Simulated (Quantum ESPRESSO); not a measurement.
# Bands by layer and vacuum level of the (110) face of CsCl-type AlCo (8-atom slab), part 4 of 4

How far below the vacuum do the levels of the (110) face of CsCl-type AlCo (8-atom slab) lie, and where along the normal do they sit?

Quantum ESPRESSO 7.5; DFT, PBEsol, plane waves, ultrasoft GBRV pseudopotentials, scalar-relativistic.

So far: Starting point; Relaxing the atoms; Self-consistent run; Planar potential and vacuum level; Projected DOS and spectra.

## 5. Projected DOS and spectra (continued)

Window up to 4.1 eV. Shell moments, by row:

```tsv
element	shell	occupied states an atom	centre of occupied part (eV)	rms width of occupied part (eV)	centre up to the window's top (eV)	rms width up to the window's top (eV)
Al	3s	0.6101	-5.726	2.226	-3.923	4.071
Al	3p	1.559	-3.671	2.301	-2.024	3.332
Co	4s	0.4765	-5.206	2.848	-2.678	4.466
Co	4p	1.297	-3.965	2.6	-1.896	3.636
Co	3d	7.942	-1.532	1.141	-1.097	1.528
```

The spectra weight each projected shell by its atomic cross section (Dirac–Hartree–Slater) and angular factor, for unpolarised light with the analyser at 45° from the beam. Broadening, on top of any smearing of the DOS itself: a Gaussian of 0.3 eV and a Lorentzian of 0.2 eV plus 0.03 times the binding energy (full widths), Fermi edge at 300 K. Each atom is damped by exp[−depth/(λ cos θ)], θ = 0° from the normal, λ from the universal curve. Curves are cut 10 eV under the photon energy, above any shell that the free atom's threshold puts out of reach, or at the lower edge of the window: 11.2 eV at 21.2 eV, 12.3 eV at 40.8 eV, 12.3 eV at 600 eV, 12.3 eV at 1486.7 eV and 12.3 eV at 8047.8 eV. Dipole terms alone, which is rough above 3 keV; no background, satellites or final-state effects.

Share of each shell in the spectrum's area (%), by photon energy:

```tsv
shell	21.2 eV	40.8 eV	600 eV	1486.7 eV	8047.8 eV
Al 3s	1.2	0.7	1.4	3.9	18.7
Al 3p	1.9	1.4	1.0	1.3	1.4
Co 4s	0.3	0.2	0.8	3.0	29.2
Co 4p	1.5	0.1	0.9	2.2	6.9
Co 3d	95.2	97.5	95.9	89.5	43.8
```

At the Fermi level the DOS is 5.31 states/eV a cell, and on the broadened curves Co 3d holds 75 % of the total there.

## 6. Bands by layer

The bands are solved at chosen points on the fixed potential, and their plane-wave coefficients give each state's share by layer.

bands.in reads:

```
&control
  calculation = 'bands'
  prefix = 'pes'
  outdir = './tmp'
  pseudo_dir = './pp'
  verbosity = 'high'
/
&system
  ibrav = 0
  nat = 8
  ntyp = 2
  ecutwfc = 40.0
  ecutrho = 200.0
  occupations = 'smearing'
  nbnd = 50
  smearing = 'fd'
  degauss = 0.00367
  nspin = 2
  starting_magnetization(2) = 0.118
/
&electrons
  conv_thr = 4.8e-08
  mixing_beta = 0.3
  electron_maxstep = 120
  mixing_mode = 'local-TF'
  diago_full_acc = .true.
/
ATOMIC_SPECIES
Al 26.9815 al_pbesol_v1.uspp.F.UPF
Co 58.9332 co_pbesol_v1.2.uspp.F.UPF
CELL_PARAMETERS angstrom
 2.819403250 0.000000000 0.000000000
 0.000000000 3.987239550 0.000000000
 0.000000000 0.000000000 21.980857160
ATOMIC_POSITIONS crystal
Al 1.000000000 0.000000000 0.641011410
Co 0.500000000 0.500000000 0.632334250
Al 1.000000000 0.500000000 0.545348980
Co 0.500000000 0.000000000 0.545348980
Al 1.000000000 0.000000000 0.454651020
Co 0.500000000 0.500000000 0.454651020
Al 1.000000000 0.500000000 0.358988590
Co 0.500000000 0.000000000 0.367665750
K_POINTS crystal
48
 0.50000000 0.00000000 0.00000000 1
 0.46428571 0.00000000 0.00000000 1
 0.42857143 0.00000000 0.00000000 1
 0.39285714 0.00000000 0.00000000 1
 0.35714286 0.00000000 0.00000000 1
 0.32142857 0.00000000 0.00000000 1
 ! [... 40 more points ...]
 0.50000000 0.10000000 0.00000000 1
 0.50000000 0.05000000 0.00000000 1
```

Run with:

```
> OMP_NUM_THREADS=1 mpirun -n 4 pw.x -nk 4 -in bands.in > bands.out
```

Output:

```text
[banner, memory and clock lines left out]
Program PWSCF v.7.5 starts

          URL

     Atomic positions and unit cell read from directory:
     ./tmp/pes.save/

     Message from routine setup:
     using ibrav=0 with symmetry is DISCOURAGED, use correct ibrav instead

     G-vector sticks info

     bravais-lattice index     =            0
     lattice parameter (alat)  =       5.3279  a.u.
     unit-cell volume          =    1667.5188 (a.u.)^3
     number of atoms/cell      =            8
     number of atomic types    =            2
     number of electrons       =        80.00
     number of Kohn-Sham states=           50
     kinetic-energy cutoff     =      40.0000  Ry
     charge density cutoff     =     200.0000  Ry
     Exchange-correlation= SLA  PW   PSX  PSC
                           (   1   4  10   8   0   0   0)

     celldm(1)=   5.327900  celldm(2)=   0.000000  celldm(3)=   0.000000
     celldm(4)=   0.000000  celldm(5)=   0.000000  celldm(6)=   0.000000

     crystal axes: (cart. coord. in units of alat)
               a(1) = (   1.000000   0.000000   0.000000 )
               a(2) = (   0.000000   1.414214   0.000000 )
               a(3) = (   0.000000   0.000000   7.796280 )

     reciprocal axes: (cart. coord. in units 2 pi/alat)
               b(1) = (  1.000000  0.000000  0.000000 )
               b(2) = (  0.000000  0.707107  0.000000 )
               b(3) = (  0.000000  0.000000  0.128266 )

     PseudoPot. # 1 for Al read from file:
     ./pp/al_pbesol_v1.uspp.F.UPF
     Pseudo is Ultrasoft + core correction, Zval =  3.0
     Generated by new atomic code, or converted to UPF format
     Using radial grid of  893 points,  3 beta functions with:
                l(1) =   0
                l(2) =   1
                l(3) =   2
     Q(r) pseudized with  8 coefficients,  rinner =    0.900   0.900   0.900
                                                       0.900   0.900

     PseudoPot. # 2 for Co read from file:
     ./pp/co_pbesol_v1.2.uspp.F.UPF
     Pseudo is Ultrasoft + core correction, Zval = 17.0
     Generated by new atomic code, or converted to UPF format
     Using radial grid of  863 points,  6 beta functions with:
                l(1) =   0
                l(2) =   0
                l(3) =   1
                l(4) =   1
                l(5) =   2
                l(6) =   2
     Q(r) pseudized with  8 coefficients,  rinner =    1.200   1.200   1.200
                                                       1.200   1.200

     atomic species   valence    mass     pseudopotential
     Al                3.00    26.98150     Al( 1.00)
     Co               17.00    58.93320     Co( 1.00)

     Starting magnetic structure
     atomic species   magnetization
     Al              0.000
     Co              0.118

      8 Sym. Ops., with inversion, found ( 4 have fractional translation)

                                    s                        frac. trans.

      isym =  1     identity

 cryst.   s( 1) = (     1          0          0      )
                  (     0          1          0      )
                  (     0          0          1      )

 cart.    s( 1) = (  1.0000000  0.0000000  0.0000000 )
                  (  0.0000000  1.0000000  0.0000000 )
                  (  0.0000000  0.0000000  1.0000000 )

      isym =  2     180 deg rotation - cart. axis [0,0,1]

 cryst.   s( 2) = (    -1          0          0      )
                  (     0         -1          0      )
                  (     0          0          1      )

 cart.    s( 2) = ( -1.0000000  0.0000000  0.0000000 )
                  (  0.0000000 -1.0000000  0.0000000 )
                  (  0.0000000  0.0000000  1.0000000 )

      isym =  3     180 deg rotation - cart. axis [0,1,0]

 cryst.   s( 3) = (    -1          0          0      )    f =( -0.0000000 )
                  (     0          1          0      )       ( -0.5000000 )
                  (     0          0         -1      )       (  0.0000000 )

 cart.    s( 3) = ( -1.0000000  0.0000000  0.0000000 )    f =( -0.0000000 )
                  (  0.0000000  1.0000000  0.0000000 )       ( -0.7071070 )
                  (  0.0000000  0.0000000 -1.0000000 )       (  0.0000000 )

      isym =  4     180 deg rotation - cart. axis [1,0,0]

 cryst.   s( 4) = (     1          0          0      )    f =(  0.0000000 )
                  (     0         -1          0      )       (  0.5000000 )
                  (     0          0         -1      )       (  0.0000000 )

 cart.    s( 4) = (  1.0000000  0.0000000  0.0000000 )    f =(  0.0000000 )
                  (  0.0000000 -1.0000000  0.0000000 )       (  0.7071070 )
                  (  0.0000000  0.0000000 -1.0000000 )       (  0.0000000 )

      isym =  5     inversion

 cryst.   s( 5) = (    -1          0          0      )    f =( -0.0000000 )
                  (     0         -1          0      )       (  0.5000000 )
                  (     0          0         -1      )       (  0.0000000 )

 cart.    s( 5) = ( -1.0000000  0.0000000  0.0000000 )    f =( -0.0000000 )
                  (  0.0000000 -1.0000000  0.0000000 )       (  0.7071070 )
                  (  0.0000000  0.0000000 -1.0000000 )       (  0.0000000 )

      isym =  6     inv. 180 deg rotation - cart. axis [0,0,1]

 cryst.   s( 6) = (     1          0          0      )    f =(  0.0000000 )
[...]
number of k points=    48  Fermi-Dirac smearing, width (Ry)=  0.0037
                       cart. coord. in units 2pi/alat
        k(    1) = (   0.5000000   0.0000000   0.0000000), wk =   0.0208333
        k(    2) = (   0.4642857   0.0000000   0.0000000), wk =   0.0208333
        k(    3) = (   0.4285714   0.0000000   0.0000000), wk =   0.0208333
        k(    4) = (   0.3928571   0.0000000   0.0000000), wk =   0.0208333
        k(    5) = (   0.3571429   0.0000000   0.0000000), wk =   0.0208333
        k(    6) = (   0.3214286   0.0000000   0.0000000), wk =   0.0208333
        k(    7) = (   0.2857143   0.0000000   0.0000000), wk =   0.0208333
        k(    8) = (   0.2500000   0.0000000   0.0000000), wk =   0.0208333
        k(    9) = (   0.2142857   0.0000000   0.0000000), wk =   0.0208333
        k(   10) = (   0.1785714   0.0000000   0.0000000), wk =   0.0208333
[...]
cryst. coord.
[...]
k(   44) = (   0.5000000   0.2500000   0.0000000), wk =   0.0208333
        k(   45) = (   0.5000000   0.2000000   0.0000000), wk =   0.0208333
        k(   46) = (   0.5000000   0.1500000   0.0000000), wk =   0.0208333
        k(   47) = (   0.5000000   0.1000000   0.0000000), wk =   0.0208333
        k(   48) = (   0.5000000   0.0500000   0.0000000), wk =   0.0208333

     Dense  grid:    79421 G-vectors     FFT dimensions: (  24,  36, 192)

     Smooth grid:    57161 G-vectors     FFT dimensions: (  24,  32, 180)

     Dynamical RAM for                 wfc:       5.44 MB

     Dynamical RAM for     wfc (w. buffer):       5.44 MB

     Dynamical RAM for           str. fact:       2.42 MB

     Dynamical RAM for           local pot:       0.00 MB

     Dynamical RAM for          nlocal pot:      11.74 MB

     Dynamical RAM for                qrad:       2.27 MB

     Dynamical RAM for          rho,v,vnew:      14.86 MB

     Dynamical RAM for           G-vectors:       4.98 MB

     Dynamical RAM for          h,s,v(r/c):       0.46 MB

     Dynamical RAM for          <psi|beta>:       0.08 MB

     Dynamical RAM for                 psi:      10.87 MB

     Dynamical RAM for                hpsi:      10.87 MB

     Dynamical RAM for                spsi:      10.87 MB

     Dynamical RAM for      wfcinit/wfcrot:      10.93 MB

     Dynamical RAM for           addusdens:      59.68 MB

     Check: negative core charge=   -0.000014
     Generating pointlists ...
     new r_m :   0.3476 (alat units)  1.8517 (a.u.) for type    1
     new r_m :   0.3476 (alat units)  1.8517 (a.u.) for type    2

     The potential is recalculated from file :
     ./tmp/pes.save/charge-density

     negative rho (up, down):  1.111E-04 1.111E-04
     Starting wfcs are   68 randomized atomic wfcs

     Band Structure Calculation
     Davidson diagonalization with overlap

     Computing kpt #:     1  of    24 on this pool

     Computing kpt #:     2  of    24 on this pool

     Computing kpt #:     3  of    24 on this pool

     Computing kpt #:     4  of    24 on this pool

     Computing kpt #:     5  of    24 on this pool

     Computing kpt #:     6  of    24 on this pool

     Computing kpt #:     7  of    24 on this pool

     Computing kpt #:     8  of    24 on this pool

     Computing kpt #:     9  of    24 on this pool

     Computing kpt #:    10  of    24 on this pool

[...]
Computing kpt #:    20  of    24 on this pool

     Computing kpt #:    21  of    24 on this pool

     Computing kpt #:    22  of    24 on this pool

     Computing kpt #:    23  of    24 on this pool

     Computing kpt #:    24  of    24 on this pool

     ethr =  6.00E-11,  avg # of iterations = 37.7

     End of band structure calculation

 ------ SPIN UP ------------

          k = 0.5000 0.0000 0.0000 (  7134 PWs)   bands (ev):

   -91.9716 -91.9680 -91.7253 -91.7253 -55.4636 -55.4583 -55.4500 -55.4313
   -55.4284 -55.4098 -55.3262 -55.3262 -55.1482 -55.1481 -55.1037 -55.1036
    -3.9975  -3.8308  -3.0409  -2.5049  -2.0832  -1.3709  -1.3204  -1.2892
    -0.6373   0.1829   0.2062   0.2328   0.2887   0.6787   0.7247   1.1575
     1.3436   1.4880   1.5313   1.8987   2.1826   2.2316   2.3065   2.7720
     2.9619   3.2125   3.8666   4.3682   5.6126   5.7492   6.9044   6.9383
     7.5681   8.3098

          k = 0.4643 0.0000 0.0000 (  7130 PWs)   bands (ev):

   -91.9716 -91.9681 -91.7253 -91.7253 -55.4630 -55.4577 -55.4500 -55.4314
   -55.4284 -55.4099 -55.3256 -55.3256 -55.1482 -55.1482 -55.1037 -55.1036
    -4.4547  -3.3674  -3.3100  -2.2448  -2.1744  -1.4072  -1.3114  -1.2386
    -0.6305   0.1357   0.2531   0.2563   0.3122   0.6781   0.7333   1.1507
[...]
7.3681   8.3271

          k = 0.4286 0.0000 0.0000 (  7118 PWs)   bands (ev):

[...]
7.5777   8.0773

          k = 0.3929 0.0000 0.0000 (  7116 PWs)   bands (ev):

[...]
7.8079   7.8829

          k = 0.3571 0.0000 0.0000 (  7119 PWs)   bands (ev):

[...]
7.5503   7.6917

          k = 0.3214 0.0000 0.0000 (  7119 PWs)   bands (ev):

[...]
7.2939   7.6674

          k = 0.2857 0.0000 0.0000 (  7147 PWs)   bands (ev):

[...]
7.0714   7.6050

          k = 0.2500 0.0000 0.0000 (  7127 PWs)   bands (ev):

[...]
6.8719   7.3897

          k = 0.2143 0.0000 0.0000 (  7157 PWs)   bands (ev):

[...]
k = 0.1786 0.0000 0.0000 (  7157 PWs)   bands (ev):

[...]
------ SPIN DOWN ----------

[...]
7.7183   7.9355

          k = 0.0000 0.2121 0.0000 (  7135 PWs)   bands (ev):

[...]
7.9361   8.1385

          k = 0.0000 0.2475 0.0000 (  7147 PWs)   bands (ev):

[...]
8.1449   8.3891

          k = 0.0000 0.2828 0.0000 (  7143 PWs)   bands (ev):

[...]
8.1529   8.6910

          k = 0.0000 0.3182 0.0000 (  7120 PWs)   bands (ev):

[...]
2.0324   2.0341   3.2506   3.5615   4.0647   4.8193   7.2676   7.7483
     8.1755   8.9992

          k = 0.0000 0.3536 0.0000 (  7116 PWs)   bands (ev):

   -91.9732 -91.9732 -91.7301 -91.7301 -55.4514 -55.4514 -55.4185 -55.4185
   -55.4126 -55.4126 -55.2807 -55.2807 -55.1541 -55.1541 -55.1090 -55.1090
    -5.9570  -5.9570  -4.5842  -4.5842  -2.8171  -2.8171  -1.0121  -1.0121
     0.1160   0.1160   0.1337   0.1337   0.8101   0.8101   0.8901   0.8901
[... further rows ...]
```

Elapsed: 1.9 min, on 4 MPI ranks of Arm Neoverse V1, shared host.

A(k,E), total, spin up over k along the path and E. Zero: Fermi level.

Ten even steps from '0' (0.1 eV⁻¹) to '9' (10.8 eV⁻¹), each cell a mean:
```
121111011000000000211234331110
012120000000001122000000000000
101211000000011110000000000011
112210100001011112222100000211
221110001111222211000120012222
221011100011100001122223454333
442333322222233333211123444444
455445689999876655422355554444
445778887777777767789988765444
445665445555556677887655555544
553233322234455555656543344445
112345565543221111343134421111
122444333321111222102332223221
333210000110111100002221221233
122100000011110000021012123211
211010000001111002200022321222
111001100000001221001212222111
110100001111010000012121111111
100010000000110000210200001122
000001000001101122101000000000
000000011110001100020000000000
000000000000011001200000000000
```
Columns: k along the path (Å⁻¹) from 0 to 3.80; rows upwards: E (eV) from -7.7 to 3.28.

A(k,E), total, spin dn over k along the path and E. Zero: Fermi level.

Ten even steps from '0' (0.1 eV⁻¹) to '9' (10.8 eV⁻¹), each cell a mean:
```
121111011000000000211234331110
012120000000001122000000000000
101211000000011110000000000011
112210100001011112222100000211
221110001111222211000120012222
221011100011100001122223454333
442333322222233333211123444444
455445689999876655322355554444
445778887777777767789988765444
445665445555556677887655555544
553233322234455555656543344455
112345565543221111343134421111
122444333321111222102332223221
333210000110111100002221221233
122100000011110000021012123211
211010000001111002200022321222
111001100000001221001212222111
110100001111010000012121111111
100010000000110000210200001122
000001000001101122101000000000
000000011110001100020000000000
000000000000011001200000000000
```
Columns: k along the path (Å⁻¹) from 0 to 3.80; rows upwards: E (eV) from -7.7 to 3.28.

A(k,E), top over k along the path and E. Zero: Fermi level.

Values in eV⁻¹, 12 rows by 16 columns, each cell a mean:
```
1.2 1.1 1.1 0.4 0.7 0.4 0.5 0.6 0.6 1.3 0.7 1.5 2.6 1.9 0.8 0.5
0.9 1.5 0.7 0.6 0.2 0.5 0.5 1.1 1.3 0.9 1.1 0.5 0.3 0.2 0.6 1.2
1.9 1.2 1.0 0.6 0.7 0.7 1.1 1.2 1.3 1.1 0.7 1.1 0.9 1.2 2.1 1.8
2.4 2.1 2.3 2.7 2.4 2.4 2.7 3.0 2.8 2.0 1.5 1.6 2.6 3.1 2.6 2.5
2.8 3.7 4.2 5.3 6.0 6.0 5.6 4.9 5.0 5.1 4.9 5.7 5.6 4.6 3.3 2.8
3.8 3.7 3.5 3.0 2.7 3.0 3.2 3.2 3.3 4.1 4.7 4.2 3.1 3.0 3.5 3.7
1.3 1.8 2.6 2.9 2.9 2.1 1.4 1.2 1.2 1.5 1.6 1.6 2.4 1.9 1.5 1.3
1.7 1.5 0.5 0.3 0.4 0.9 0.8 0.8 0.7 0.4 0.9 1.2 1.0 1.3 1.6 1.7
1.3 0.7 0.5 0.3 0.2 0.3 0.9 0.7 0.9 1.2 0.6 1.0 1.8 1.8 1.5 1.4
0.9 0.5 0.3 0.4 0.5 0.5 0.5 0.8 0.6 0.3 1.2 1.1 0.6 0.7 1.1 1.0
0.5 0.5 0.5 0.5 0.2 0.3 0.8 0.9 1.3 1.4 0.8 0.4 0.1 0.1 0.3 0.6
0.2 0.5 0.3 0.3 0.6 0.5 0.2 0.8 0.4 0.6 0.5 0.1 0.0 0.0 0.1 0.1
```
Columns: k along the path (Å⁻¹) from 0 to 3.80; rows upwards: E (eV) from -7.7 to 3.28.

A(k,E), middle over k along the path and E. Zero: Fermi level.

Ten even steps from '0' (0.1 eV⁻¹) to '9' (7.7 eV⁻¹), each cell a mean:
```
021111011000000000100011110110
012020000000000011000000000000
001210000010000100000000000011
111210000001011111122200000221
222110001111222211000231113212
421001100011100000112235565444
542222211111122222211124434455
456434666665555554322344444444
556999889998877766789976655555
444554344556789999986556555444
332222221234556667755544455443
112356766654321112364134421111
122566665422112222113532223211
544410011220111100002331222345
123100000012110000021013123221
221110000001110002200011321222
121001110000001221000113332111
110000001111010000001142222211
200000000000110000101300002344
100000000000110011013000000001
010000000000010000131000000000
000000000000001002300000000000
```
Columns: k along the path (Å⁻¹) from 0 to 3.80; rows upwards: E (eV) from -7.7 to 3.28.

Peaks of A(k,E) at the labelled points: for each region the eleven nearest the zero at most, each over 6 % of that point's highest, and the highest may be left out; weight and spread sum the levels within three half widths or 0.3 eV, so near peaks share levels. Peaks of the spectral function, the first 40 of 115 rows:

```tsv
point	weight on	E (eV)	A (1/eV)	weight near the peak	rms spread of levels (eV)
X	total	-3.48	12.93	6	0.034
X	total	-2.8	5.699	2	0
X	total	-1.92	17.45	10	0.184
X	total	-1.46	11.21	6	0.196
X	total	-0.68	12.86	10	0.245
X	total	-0.24	8.636	12	0.33
X	total	0.08	13.61	8	0.154
X	total	0.78	8.152	6	0.18
X	total	1.02	6.812	6	0.18
X	total	1.72	5.315	2	0
X	total	2.22	5.026	2	0
X	top	-3.48	3.457	1.595	0.036
X	top	-2.8	1.922	0.691	0
X	top	-1.92	6.577	3.547	0.152
X	top	-1.46	3.385	2.139	0.209
X	top	-0.66	4.297	3.012	0.229
X	top	-0.24	2.752	3.905	0.335
X	top	0.08	3.91	2.403	0.161
X	top	0.82	2.574	1.774	0.15
X	top	1.04	2.561	1.774	0.15
X	top	1.72	1.484	0.516	0
X	top	2.22	2.031	0.849	0
X	middle	-4.24	2.462	1.439	0.201
X	middle	-3.48	6.016	2.811	0.03
X	middle	-2.8	1.855	0.617	0
X	middle	-1.94	4.4	1.803	0.016
X	middle	-1.46	4.444	1.722	0.061
X	middle	-0.82	4.819	3.322	0.147
X	middle	0.08	5.789	3.193	0.143
X	middle	0.62	4.639	2.453	0.15
X	middle	1.72	2.347	0.967	0
X	middle	2.2	0.97	0.301	0
Γ	total	-7.04	4.344	2	0
Γ	total	-5.3	4.429	2	0
Γ	total	-2.44	14.48	12	0.209
Γ	total	-1.32	13.66	10	0.175
Γ	total	-1.06	15.94	14	0.226
Γ	total	-0.8	19.71	20	0.25
Γ	total	-0.44	28.84	20	0.184
Γ	total	1.16	4.762	2	0
```

States with weight above 0.08 nearest the zero at Y of the zone, within the window kept, -7.9 to 3.4 eV (levels that the program groups as degenerate share a row):

```tsv
E (eV)	weight, total	weight, top	weight, middle	spin
-1.13	2.00	0.92	0.16	down
-1.13	2.00	0.92	0.16	up
-0.90	2.00	0.64	0.73	down
-0.90	2.00	0.64	0.73	up
-0.46	2.00	0.74	0.53	down
-0.45	2.00	0.74	0.53	up
-0.27	2.00	0.67	0.66	down
-0.27	2.00	0.67	0.66	up
-0.11	2.00	0.85	0.29	down
-0.11	2.00	0.85	0.29	up
```

States with weight above 0.08 nearest the zero at S of the zone, within the window kept, -7.9 to 3.4 eV (levels that the program groups as degenerate share a row):

```tsv
E (eV)	weight, total	weight, top	weight, middle	spin
-0.77	2.00	0.85	0.30	up
-0.77	2.00	0.85	0.29	down
-0.76	2.00	0.69	0.61	down
-0.76	2.00	0.70	0.61	up
-0.23	2.00	0.64	0.73	down
-0.23	2.00	0.64	0.73	up
0.23	2.00	0.62	0.76	up
0.23	2.00	0.62	0.76	down
0.61	2.00	0.43	1.14	down
0.61	2.00	0.43	1.14	up
```

## 7. Results

| Quantity | Value |
| --- | --- |
| work function | 4.96 eV |
| Co 3d centre of the filled part above −10 eV, from the plotted curve, layer 1 | -1.38 eV |
| Co 3d centre of the filled part above −10 eV, from the plotted curve, layer 3 | -1.72 eV |

The Fermi level of the (110) face of CsCl-type AlCo (8-atom slab) lies 4.96 eV below the vacuum. Only the strongest levels a point were stored, too few to count surface states. At 21.2 eV the valence spectrum has its highest listed peak within 10.8 eV at 0.9 eV (Co 3d). At 1486.7 eV the valence spectrum has its highest listed peak within 11.9 eV at 0.9 eV (Co 3d). The shell named is the one with most of the intensity, cross sections included, not always the one with most states there. In the main run, from 1486.7 eV towards hard X-rays the Co 4s share grows by 26 points, as its cross section falls more slowly with photon energy than those of the shells it gains on. The structure comes from a computed Materials Project entry, not from a measurement. Small or evenly spaced maxima in the DOS and spectra can be ripples of the k-mesh or the slab's few quantum-well levels. The slab's own atoms span 6.2 Å, so bulk bands appear as a few quantum-well levels, and states of the two faces can mix.

[Logs are printed without paths, hosts, clocks, repeated set-up lines and the standing remarks that a program may print on its own settings, such as how far it seeks lower states.]

[Hosts, paths, dates, database ids (printed as entryN), source tags and the programs' standing remarks are cut or masked in the printed files.]

[Maps of the electrostatic potential energy from the unnamed code leave out the sawtooth potential of an applied field or a dipole correction, so their vacuum need not be flat; work functions include it.]
